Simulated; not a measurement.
# Monolayer H-MoS2: surface electronic structure, part 2 of 5

Wanted: the bands by layer, the work function or ionisation potential, and valence spectra of monolayer H-MoS2.

What experiments report for this system:
- Band energy, valence band maximum at K above that at Gamma: 0.16 eV (scanning tunnelling spectroscopy; monolayer grown on HOPG; 77 K; Difference of STS thresholds assigned to K and Gamma; monolayer on graphite). “Determination of band alignment in the single-layer MoS2/WSe2 heterojunction”, 2015, pmc:4518320.
- Spin–orbit splitting, valence band splitting at K: 144 meV (ARPES, EDC fit, hv=31 eV; MBE-grown epitaxial monolayer islands on graphene/Ir(111); 20 K; From a fit to the energy distribution curve at K; supported on graphene/Ir(111)). “Narrow photoluminescence peak of epitaxial MoS2 on graphene/Ir(111)”, 2018, arxiv:1809.01886.
- Spin–orbit splitting, valence band splitting at K: 150 meV (ARPES (earlier work); monolayer MoS2; rounded literature value quoted for comparison). Quoted in “Electronic Structure, Surface Doping, and Optical Response in Epitaxial WSe2 Thin Films”, 2016, arxiv:1603.06308.

DFT, PBE, plane-wave PAW, default files, scalar-relativistic (the session's first sound run).

So far, gap on the k-mesh (eV): step 2 (the crystal that the slab is cut from) 0.884.

## 4. Layer-resolved bands, DOS and potential

The main run: bands along the zone's path, the projected DOS and the planar potential.

The input, input.yaml:

```yaml
crystal:
  lattice:
    - [3.1690000002, 0.0, 0.0]
    - [-1.5845000001, 2.7444345048, 0.0]
    - [0.0, 0.0, 18.130296]
  atoms:
    - { symbol: S, position: [0.6666666667, 0.3333333333, 0.5861096553] }
    - { symbol: Mo, position: [0.3333333333, 0.6666666667, 0.5] }
    - { symbol: S, position: [0.6666666667, 0.3333333333, 0.4138903447] }
kpoints:
  mp_grid: { grid: [12, 12, 1] }
scf:
  occupations: { method: fermi_dirac, width: 0.02 }
  n_extra_bands: 8
hamiltonian:
  xc: pbe
  pseudopotentials: { kind: paw }
output:
  forces: true
  write_potential: true
  volumetric_format: []
  efg: { contact_densities: true }
  dos:
    projected: true
    de: 0.05
    e_range: [-30, 12]
    method: { smearing: { sigma: 0.12, scheme: gaussian } }
  eigenstates:
    kpoints:
      - [0.33333333, 0.33333333, 0.0]
      - [0.31666667, 0.31666667, 0.0]
      - [0.3, 0.3, 0.0]
      - [0.28333333, 0.28333333, 0.0]
      - [0.26666667, 0.26666667, 0.0]
      - [0.25, 0.25, 0.0]
      # [... 40 more points ...]
      - [0.36666667, 0.26666667, 0.0]
      - [0.35, 0.3, 0.0]
    e_range: [-8.0, 6.0]
    unfold:
      supercell_matrix: [[1, 0, 0], [0, 1, 0], [0, 0, 1]]
      layers:
        axis: 3
        edges: [0.193047, 0.435254, 0.456836, 0.543164, 0.564746, 0.806953]
```

Started as:

```sh
$ dft run input.yaml --threads 2 --pin off --max-ram 4096MiB --backend cpu --events-out ev --progress --plain --runs-dir out
```

Numbers of over 12 decimals in the logs are rounded to 6 here.

The log of the run:

```text
[...]
Crystal: 3 atoms, lattice volume = 157.681 Å³
Basis set: ecut = 420 eV, 3061 PW (Γ), exchange–correlation on 48×48×250 points (8 copies of the dense FFT grid, shifted against one another)
Bands: 21, of which v1, the nominal top of the filled ones, is band 13 counted from 1 (12 counted from 0)
Symmetry: 12 space group operations
[...]
k-points: 19 of 144 (time reversal used)
[...]
SCF iter   1: F=—  HF=-6762.804034 eV  |F-HF|=—  |Δ(HF+E_count)|=         —  Δρ=3.24e-3  dr2=5.51e-3  ethr=1.77e-3  ⟨swp⟩=9.5  Hψ=2689  notcnv=0  defer=4
[...]
SCF iter   9: F=-6762.812973 eV  HF=-6762.812973 eV  |F-HF|=1.73e-11  |Δ(HF+E_count)|=   4.90e-9  Δρ=1.26e-7  dr2=2.50e-11  ethr=3.03e-11  ⟨swp⟩=10.1  Hψ=2583  notcnv=0
SCF 1 converged in 9 iterations: F = -6762.812973 eV  dr2 = 2.50e-11
[...]
SCF converged after 9 iterations
an eigenvalue changed by more than its tolerance at an iteration that met the thresholds in force, so the SCF went on 1 time: the last check found none over its tolerance
Free energy (F): -6762.812973 eV
[...]
Internal energy: -6762.812973 eV  (E = F + TS)
E sigma→0 (E₀):  -6762.812973 eV
Fermi energy:    0.407800 eV
[...]
--- Forces (eV/Å), atoms counted from 1 ---
  atom   1  S      0.00000000     0.00000000     0.12637191
  atom   2  Mo     0.00000000     0.00000000    -0.00000000
  atom   3  S      0.00000000     0.00000000    -0.12637191
  max |Σ_I F_I| component: 1.02e-16 eV/Å
[...]
atom   1  S  V_zz =    -5.677074   η = 0.0000   by run symmetry: allowed
            electrostatic potential = -1625.138713 V   contact ρ = 19771.175369 e/Å³
  atom   2  Mo V_zz =    -7.568341   η = 0.0000   by run symmetry: allowed
            electrostatic potential = -6339.563965 V   contact ρ = 595254.765453 e/Å³
  atom   3  S  V_zz =    -5.677074   η = 0.0000   by run symmetry: allowed
            electrostatic potential = -1625.138713 V   contact ρ = 19771.175369 e/Å³
--- Band table (eV; the first three rows and the last of 19) ---
  k-point 0: bands = [... 9 lower, -2.2411, -1.9354, -1.9354, -0.4687, 2.3573, 2.3573, 2.6092, 2.6092, ... 4 higher]
  k-point 1: bands = [... 9 lower, -2.7256, -2.1010, -1.6103, -0.5176, 2.2218, 2.3232, 2.4912, 2.5391, ... 4 higher]
  k-point 2: bands = [... 9 lower, -2.6421, -2.4908, -1.5211, -0.7455, 1.8741, 2.1669, 2.2177, 2.9552, ... 4 higher]
  k-point 18: bands = [... 9 lower, -3.9969, -3.3307, -2.6047, -0.4555, 1.2645, 2.6241, 3.1438, 4.4957, ... 4 higher]
```

Elapsed: 10 s, on 2 threads of Arm Neoverse V2, shared host; peak memory 0.43 GiB; 20 s of CPU time.

This step gave:

```yaml
free_energy: -6762.8130 eV
share_of_occupied_states_in_no_projected_shell: 0.011 of the occupied states in the window
```

A(k,E), total over k along the path and E. Zero: valence-band maximum.

Ten even steps from '_' (0.03 eV⁻¹) to '@' (5.67 eV⁻¹), each cell a mean:
```
____________..::..________________::::::..::--------..______
----::..________..::..........::::....::::__________::==----
::::--====--::....--##@@@@@@%%++----::____..::::::::::....::
____..::----==++**++--......::++++++==++====----::::::______
::::::....::::::..________________......____________..::::::
____________________________________________________________
____________________________________________________________
____________________________________________________________
::::..__________..::::::::::::::..________________....::::::
____..::::::::--::..____________..::::__..::----::....______
________::----::::::::::..::--::::::::--==--::::::__________
____..::..__....__..::==**==--..__::====--::....::--..______
::::..__..::::::====----::------++--..______......::--::::::
....__..::____::::--==++++++++==....::::..__________..::....
::--++==::::--------::______..----..__..::::::::::::::==--::
--==------====--::______________::====::....______......::--
--..____..::..______________________..==--::::::::::::..::--
::::__..::__..__________________________..::::::::..____..::
..--++==::::::::::::__________..::::::::..____....::--++--..
....________________::::::::::..________..::::::::::::__....
____________________________________________________________
____________________________________________________________
```
Columns: k along the path (Å⁻¹) from 0 to 3.13; rows upwards: E (eV) from -6.84 to 4.11.

A(k,E), top over k along the path and E. Zero: valence-band maximum.

Ten even steps from '0' (0.01 eV⁻¹) to '9' (1.57 eV⁻¹), each cell a mean:
```
000000121000000001221122221000
111000001211111221011000001321
111222111379998422100000000011
000111235531112454332100000000
000011221000000001100000000000
000000000000000000000000000000
000000000000000000000000000000
000000000000000000000000000000
000000001111111110000000000000
000111122100000011100122110000
000023332222112333223333300000
002310000023532101443221242100
221012212222122232000111124222
210120012222222211110000001212
345422232110000121001222223443
343333421000000013321000001123
310012100000000000143222221123
320120000000000000001332210023
124322111100000121121001123531
110000000012221000001222222011
000000000000000000000000000000
000000000000000000000000000000
```
Columns: k along the path (Å⁻¹) from 0 to 3.13; rows upwards: E (eV) from -6.84 to 4.11.

A(k,E), middle over k along the path and E. Zero: valence-band maximum.

Values in eV⁻¹, 12 rows by 16 columns, each cell a mean:
```
0.73 0.34 0.13 0.24 0.40 0.17 0.13 0.12 0.30 0.45 0.63 0.55 0.52 0.66 0.73 0.75
0.49 1.04 1.26 1.06 1.00 1.30 1.24 1.32 1.17 0.93 0.69 0.88 1.06 1.08 0.64 0.47
0.73 0.62 0.55 0.57 0.42 0.11 0.06 0.07 0.23 0.52 0.69 0.64 0.56 0.52 0.69 0.73
0.09 0.05 0.04 0.05 0.04 0.04 0.04 0.04 0.04 0.04 0.04 0.04 0.04 0.04 0.05 0.09
0.71 0.45 0.09 0.07 0.29 0.42 0.41 0.42 0.39 0.12 0.05 0.06 0.11 0.33 0.60 0.71
0.07 0.30 0.68 0.68 0.38 0.28 0.27 0.30 0.27 0.55 0.74 0.75 0.62 0.34 0.12 0.06
0.26 0.22 0.19 0.38 0.58 0.68 0.89 0.76 0.77 0.65 0.41 0.26 0.25 0.36 0.27 0.26
0.17 0.31 0.27 0.30 0.67 1.20 1.20 1.24 0.82 0.39 0.39 0.35 0.29 0.24 0.35 0.18
0.58 0.50 0.61 0.76 0.54 0.14 0.06 0.07 0.36 0.64 0.48 0.41 0.43 0.46 0.43 0.57
0.23 0.26 0.39 0.40 0.22 0.05 0.03 0.04 0.09 0.31 0.24 0.27 0.31 0.29 0.16 0.23
0.29 0.32 0.24 0.12 0.30 0.46 0.47 0.47 0.42 0.22 0.33 0.29 0.23 0.26 0.37 0.29
0.02 0.02 0.01 0.01 0.02 0.03 0.04 0.03 0.02 0.01 0.02 0.03 0.04 0.03 0.02 0.02
```
Columns: k along the path (Å⁻¹) from 0 to 3.13; rows upwards: E (eV) from -6.84 to 4.11.

Peaks of A(k,E) at the labelled points: for each region the eleven nearest the zero at most, each over 6 % of that point's highest, and the highest may be left out; weight and spread sum the levels within three half widths or 0.3 eV, so near peaks share levels. Peaks of the spectral function, the first 40 of 81 rows:

| point | weight on | E (eV) | A (1/eV) | weight near the peak | rms spread of levels (eV) |
| --- | --- | --- | --- | --- | --- |
| K | total | -5.44 | 3.265 | 1 | 0 |
| K | total | -4.6 | 3.378 | 1 | 0 |
| K | total | -4.08 | 3.45 | 1 | 0 |
| K | total | -3.54 | 3.41 | 1 | 0 |
| K | total | -2.88 | 3.357 | 1 | 0 |
| K | total | -2.16 | 3.271 | 1 | 0 |
| K | total | 0 | 3.215 | 1 | 0 |
| K | total | 1.72 | 3.227 | 1 | 0 |
| K | total | 3.08 | 3.328 | 1 | 0 |
| K | total | 3.6 | 3.323 | 1 | 0 |
| K | top | -5.44 | 0.787 | 0.239 | 0 |
| K | top | -4.6 | 1.091 | 0.326 | 0 |
| K | top | -4.08 | 0.979 | 0.283 | 0 |
| K | top | -3.54 | 0.875 | 0.252 | 0 |
| K | top | -2.88 | 1.3 | 0.394 | 0 |
| K | top | -2.16 | 0.93 | 0.283 | 0 |
| K | top | 0 | 0.303 | 0.093 | 0 |
| K | top | 1.72 | 0.157 | 0.047 | 0 |
| K | top | 3.08 | 0.797 | 0.246 | 0 |
| K | top | 3.6 | 0.391 | 0.113 | 0 |
| K | middle | -5.44 | 0.955 | 0.295 | 0 |
| K | middle | -4.6 | 0.457 | 0.126 | 0 |
| K | middle | -4.08 | 0.868 | 0.251 | 0 |
| K | middle | -3.54 | 1.373 | 0.418 | 0 |
| K | middle | -2.88 | 0.263 | 0.064 | 0 |
| K | middle | -2.16 | 0.974 | 0.3 | 0 |
| K | middle | 0 | 2.428 | 0.759 | 0 |
| K | middle | 1.72 | 2.423 | 0.754 | 0 |
| K | middle | 3.08 | 1.554 | 0.457 | 0 |
| K | middle | 3.6 | 2.239 | 0.682 | 0 |
| Γ | total | -5.64 | 3.198 | 1 | 0 |
| Γ | total | -2.6 | 6.472 | 2 | 0 |
| Γ | total | -1.78 | 3.92 | 3 | 0.144 |
| Γ | total | -1.48 | 6.737 | 2 | 0 |
| Γ | total | -0.02 | 3.248 | 1 | 0 |
| Γ | total | 2.82 | 7.254 | 4 | 0.126 |
| Γ | total | 3.06 | 7.266 | 4 | 0.126 |
| Γ | top | -5.64 | 0.677 | 0.212 | 0 |
| Γ | top | -2.6 | 0.746 | 0.226 | 0 |
| Γ | top | -1.78 | 1.124 | 0.673 | 0.153 |

The DOS has structure finer than the step of the table below, so its rows give means over 1 eV, whole bins alone (the curve runs from -15.9 to 6.34 eV). Peaks (eV: height): total -3.9: 5.26, -3.2: 5.50, 2.2: 5.09, 2.6: 5.00; S 3p -5.0: 2.45, -3.9: 3.22, -3.2: 3.44, -1.7: 3.01; Mo 4d -3.2: 1.84, -0.8: 2.06, 2.2: 3.42, 2.6: 2.99; S 3s -12.2: 4.00; Mo 5s -13.8: 0.238, -13.5: 0.238, -13.0: 0.211, -3.8: 0.220.

* holds the states left over by the projection beside any projected weight of its own. DOS against E, zero at the valence-band maximum; means over each step; values in states/eV/cell:

| E (eV) | total | S 3p | Mo 4d | S 3s | Mo 5s | Mo 5p* |
| --- | --- | --- | --- | --- | --- | --- |
| -15 | 0 | 0 | 0 | 0 | 6.5e-7 | 0 |
| -14 | 0.318 | 0.00851 | 0.00269 | 0.187 | 0.119 | 0.00144 |
| -13 | 1.18 | 0.0424 | 0.0583 | 0.907 | 0.151 | 0.0140 |
| -12 | 2.51 | 0.0523 | 0.359 | 2.03 | 0.0393 | 0.0206 |
| -11 | 8.4e-6 | 0 | 0 | 6.7e-6 | 0 | 0 |
| -10 | 0 | 0 | 0 | 0 | 0 | 0 |
| -9 | 0 | 0 | 0 | 0 | 0 | 0 |
| -8 | 0 | 0 | 0 | 0 | 0 | 0 |
| -7 | 0 | 0 | 0 | 0 | 0 | 0 |
| -6 | 0.397 | 0.254 | 0.0969 | 0.0139 | 0.0255 | 0.00672 |
| -5 | 2.51 | 1.54 | 0.811 | 0.0537 | 0.0648 | 0.0430 |
| -4 | 2.37 | 1.45 | 0.640 | 0.163 | 0.0749 | 0.0465 |
| -3 | 2.61 | 1.57 | 0.939 | 0.0478 | 0.0121 | 0.0407 |
| -2 | 2.79 | 1.86 | 0.805 | 0.0647 | 0.00944 | 0.0551 |
| -1 | 2.48 | 1.46 | 0.908 | 0.0363 | 0.0171 | 0.0559 |
| 0 | 0.833 | 0.243 | 0.559 | 0.00877 | 0.00458 | 0.0174 |
| 1 | 5.6e-4 | 7.5e-5 | 4.5e-4 | 0 | 3.2e-5 | 8.9e-6 |
| 2 | 2.37 | 0.755 | 1.50 | 0.0204 | 0.0235 | 0.0706 |
| 3 | 3.36 | 1.19 | 1.89 | 0.0965 | 0.0316 | 0.148 |
| 4 | 1.81 | 0.814 | 0.831 | 0.0722 | 1.7e-4 | 0.0931 |
| 5 | 0.489 | 0.173 | 0.227 | 0.0421 | 0.00292 | 0.0430 |

This run's widths, added to any smearing of the DOS itself: Gaussian 0.35 eV, Lorentzian 0.2 eV plus 0.08 an eV of depth. Table of intensity by binding energy, zero at the valence-band maximum; values in % of the maximum within 13 eV:

| binding energy (eV) | 100 eV | 250 eV | 1486.7 eV | 8047.8 eV |
| --- | --- | --- | --- | --- |
| -1 | 2.72 | 3.38 | 2.81 | 0.841 |
| 0 | 16.0 | 29.5 | 28.9 | 5.88 |
| 1 | 74.0 | 82.9 | 58.7 | 12.8 |
| 2 | 84.7 | 90.3 | 61.8 | 14.8 |
| 3 | 81.1 | 91.3 | 66.0 | 15.7 |
| 4 | 76.1 | 80.3 | 59.1 | 21.2 |
| 5 | 65.2 | 71.9 | 51.8 | 14.3 |
| 6 | 19.6 | 21.0 | 15.4 | 5.48 |
| 7 | 5.25 | 5.57 | 4.81 | 2.55 |
| 8 | 3.61 | 3.73 | 3.94 | 2.88 |
| 9 | 3.95 | 3.98 | 4.97 | 4.34 |
| 10 | 6.36 | 6.30 | 8.78 | 8.36 |
| 11 | 16.7 | 16.4 | 24.2 | 23.7 |
| 12 | 62.2 | 61.0 | 91.1 | 90.3 |
| 13 | 44.4 | 42.2 | 63.4 | 65.6 |
| 14 | 16.8 | 15.9 | 24.0 | 26.0 |
| 15 | 6.06 | 5.77 | 8.58 | 9.08 |

Maxima picked by a test of local sharpness, so broad peaks and shoulders can be missing; peaks within 0.45 eV of a curve's cut are left out. Valence peaks, by row:

| photon energy (eV) | binding energy (eV) | height (% of the maximum within 13 eV) | main shell | its share (%) |
| --- | --- | --- | --- | --- |
| 100 | 12.29 | 68.78 | S 3s | 96.31 |
| 100 | 5.037 | 65.77 | S 3p | 94.29 |
| 100 | 3.737 | 85.65 | S 3p | 89.21 |
| 100 | 3.187 | 88.35 | S 3p | 94.18 |
| 100 | 1.687 | 100 | S 3p | 95.5 |
| 250 | 12.29 | 66.92 | S 3s | 87.82 |
| 250 | 5.087 | 72.72 | S 3p | 65.11 |
| 250 | 3.737 | 90.42 | S 3p | 64.59 |
| 250 | 3.187 | 97.73 | S 3p | 65.08 |
| 250 | 1.737 | 100 | S 3p | 72.58 |
| 250 | 0.8867 | 84.2 | S 3p | 58.46 |
| 1487 | 12.29 | 100 | S 3s | 90.06 |
| 1487 | 5.087 | 52.58 | Mo 4d | 57.17 |
| 1487 | 3.737 | 66.62 | Mo 4d | 48.68 |
| 1487 | 3.187 | 70.34 | Mo 4d | 57.48 |
| 1487 | 1.787 | 64.76 | Mo 4d | 50.7 |
| 1487 | 0.6867 | 73 | Mo 4d | 76.7 |
| 8048 | 12.29 | 100 | S 3s | 96.03 |
| 8048 | 5.087 | 14.55 | Mo 4d | 33.13 |
| 8048 | 3.787 | 24.31 | S 3s | 52.24 |
| 8048 | 1.787 | 16.01 | S 3s | 38.43 |
| 8048 | 0.6867 | 15.17 | Mo 4d | 59.18 |

From the valence-band maximum. The planar mean, electrostatic potential by z:

| z (Å) | planar mean, electrostatic potential (eV) |
| --- | --- |
| 0.0 | 5.95 |
| 0.5 | 5.95 |
| 1.0 | 5.95 |
| 1.5 | 5.95 |
| 2.0 | 5.95 |
| 2.5 | 5.95 |
| 3.0 | 5.95 |
| 3.5 | 5.95 |
| 4.0 | 5.95 |
| 4.5 | 5.94 |
| 5.0 | 5.93 |
| 5.5 | 5.85 |
| 6.0 | 5.49 |
| 6.5 | 3.74 |
| 7.0 | -3.40 |
| 7.5 | -7.65 |
| 8.0 | -6.79 |
| 8.5 | -10.3 |
| 9.0 | -18.3 |
| 9.5 | -13.0 |
| 10.0 | -6.25 |
| 10.5 | -7.80 |
| 11.0 | -5.33 |
| 11.5 | 2.55 |
| 12.0 | 5.26 |
| 12.5 | 5.80 |
| 13.0 | 5.92 |
| 13.5 | 5.94 |
| 14.0 | 5.95 |
| 14.5 | 5.95 |
| 15.0 | 5.95 |
| 15.5 | 5.95 |
| 16.0 | 5.95 |
| 16.5 | 5.95 |
| 17.0 | 5.95 |
| 17.5 | 5.95 |

The intensity has structure finer than the step of the table below, so its rows give means over 1 eV, whole bins alone (the curve runs from -15.9 to 1.44 eV). Peaks (eV: height): S K-beta -3.3: 90.3, -1.7: 100.0; S K-beta, E along x -3.2: 94.4; S K-beta, E along y -3.2: 94.4; S K-beta, E along z -3.8: 104, -1.6: 130; S L2,3 -12.3: 100.0, -3.8: 13.9.

Shapes are the site's partial DOS without matrix elements, which overweights lines from ligand s bands. Table of intensity by emission energy less the core level's binding energy, zero at the valence-band maximum; means over each step; values in % of the unpolarised maximum:

| emission energy less the core level's binding energy (eV) | S K-beta | S K-beta, E along x | S K-beta, E along y | S K-beta, E along z | S L2,3 | Mo L-beta2 |
| --- | --- | --- | --- | --- | --- | --- |
| -15 | 0.791 | 0.750 | 0.750 | 0.871 | 7.27 | 4.71 |
| -14 | 1.35 | 1.26 | 1.26 | 1.54 | 21.5 | 7.81 |
| -13 | 2.31 | 2.19 | 2.19 | 2.55 | 60.9 | 13.4 |
| -12 | 2.49 | 2.33 | 2.33 | 2.80 | 81.8 | 16.5 |
| -11 | 1.80 | 1.75 | 1.75 | 1.90 | 22.3 | 12.5 |
| -10 | 1.88 | 1.90 | 1.90 | 1.84 | 6.95 | 9.51 |
| -9 | 2.54 | 2.62 | 2.62 | 2.38 | 3.39 | 9.73 |
| -8 | 4.07 | 4.28 | 4.28 | 3.64 | 2.07 | 12.9 |
| -7 | 8.41 | 9.12 | 9.12 | 7.00 | 1.53 | 21.4 |
| -6 | 28.5 | 31.9 | 31.9 | 21.7 | 2.26 | 42.3 |
| -5 | 62.7 | 68.7 | 68.7 | 50.7 | 4.31 | 69.1 |
| -4 | 76.8 | 71.3 | 71.3 | 87.7 | 9.85 | 86.5 |
| -3 | 84.6 | 88.3 | 88.3 | 77.1 | 5.05 | 98.9 |
| -2 | 90.2 | 83.2 | 83.2 | 104 | 4.71 | 97.7 |
| -1 | 76.2 | 62.1 | 62.1 | 104 | 3.20 | 96.9 |
| 0 | 25.8 | 20.8 | 20.8 | 35.7 | 1.11 | 71.2 |

Sums over each group's atoms; left-over states aren't shared out by site. Site centres, by row:

| group | element | shell | occupied states | centre of occupied part (eV) | centre up to the window's top (eV) |
| --- | --- | --- | --- | --- | --- |
| layer 1 | S | 3s | 1.757 | -11.44 | -10.45 |
| layer 1 | S | 3p | 4.241 | -3.094 | -1.472 |
| layer 2 | Mo | 5s | 0.5171 | -9.533 | -6.644 |
| layer 2 | Mo | 4d | 5.18 | -3.408 | -0.4468 |
| layer 3 | S | 3s | 1.757 | -11.44 | -10.45 |
| layer 3 | S | 3p | 4.241 | -3.094 | -1.472 |

Recipe: projected DOS times atomic cross section and asymmetry factor (linear light, 0° from the polarisation), occupied states only, Fermi edge at 300 K, a Lorentzian width of 0.2 eV growing by 0.08 eV per eV of binding energy, and a resolution of 0.35 eV. Each atom is damped by exp[−depth/(λ cos θ)], θ = 75° from the normal, λ from the universal curve. Curves are cut 10 eV under the photon energy, above any shell that the free atom's threshold puts out of reach, or at the lower edge of the window: 15.9 eV at 100 eV, 15.9 eV at 250 eV, 15.9 eV at 1486.7 eV and 15.9 eV at 8047.8 eV. A star in tables and legends marks shells that hold the states left over by the projection (1.1 % of the filled ones), a stand-in for orbitals that the files don't project on. Matrix elements of the solid and inelastic losses aren't modelled, nor non-dipole terms, which matter above 3 keV.

How the area divides among the shells (%):

| shell | 100 eV | 250 eV | 1486.7 eV | 8047.8 eV |
| --- | --- | --- | --- | --- |
| S 3s | 31.0 | 25.4 | 41.9 | 78.2 |
| S 3p | 68.3 | 48.2 | 18.7 | 5.0 |
| Mo 5s | 0.3 | 0.4 | 1.3 | 5.8 |
| Mo 4d | 0.3 | 25.9 | 37.9 | 10.6 |

(Part 2 of 5 ends here.)

[Logs are printed without paths, hosts, clocks, repeated set-up lines and the standing remarks that a program may print on its own settings, such as how far it seeks lower states.]

[Hosts, paths, dates, database ids (printed as entryN), source tags and the programs' standing remarks are cut or masked in the printed files.]

[Maps of the electrostatic potential energy from the program leave out the sawtooth potential of an applied field or a dipole correction, so their vacuum need not be flat; work functions include it.]
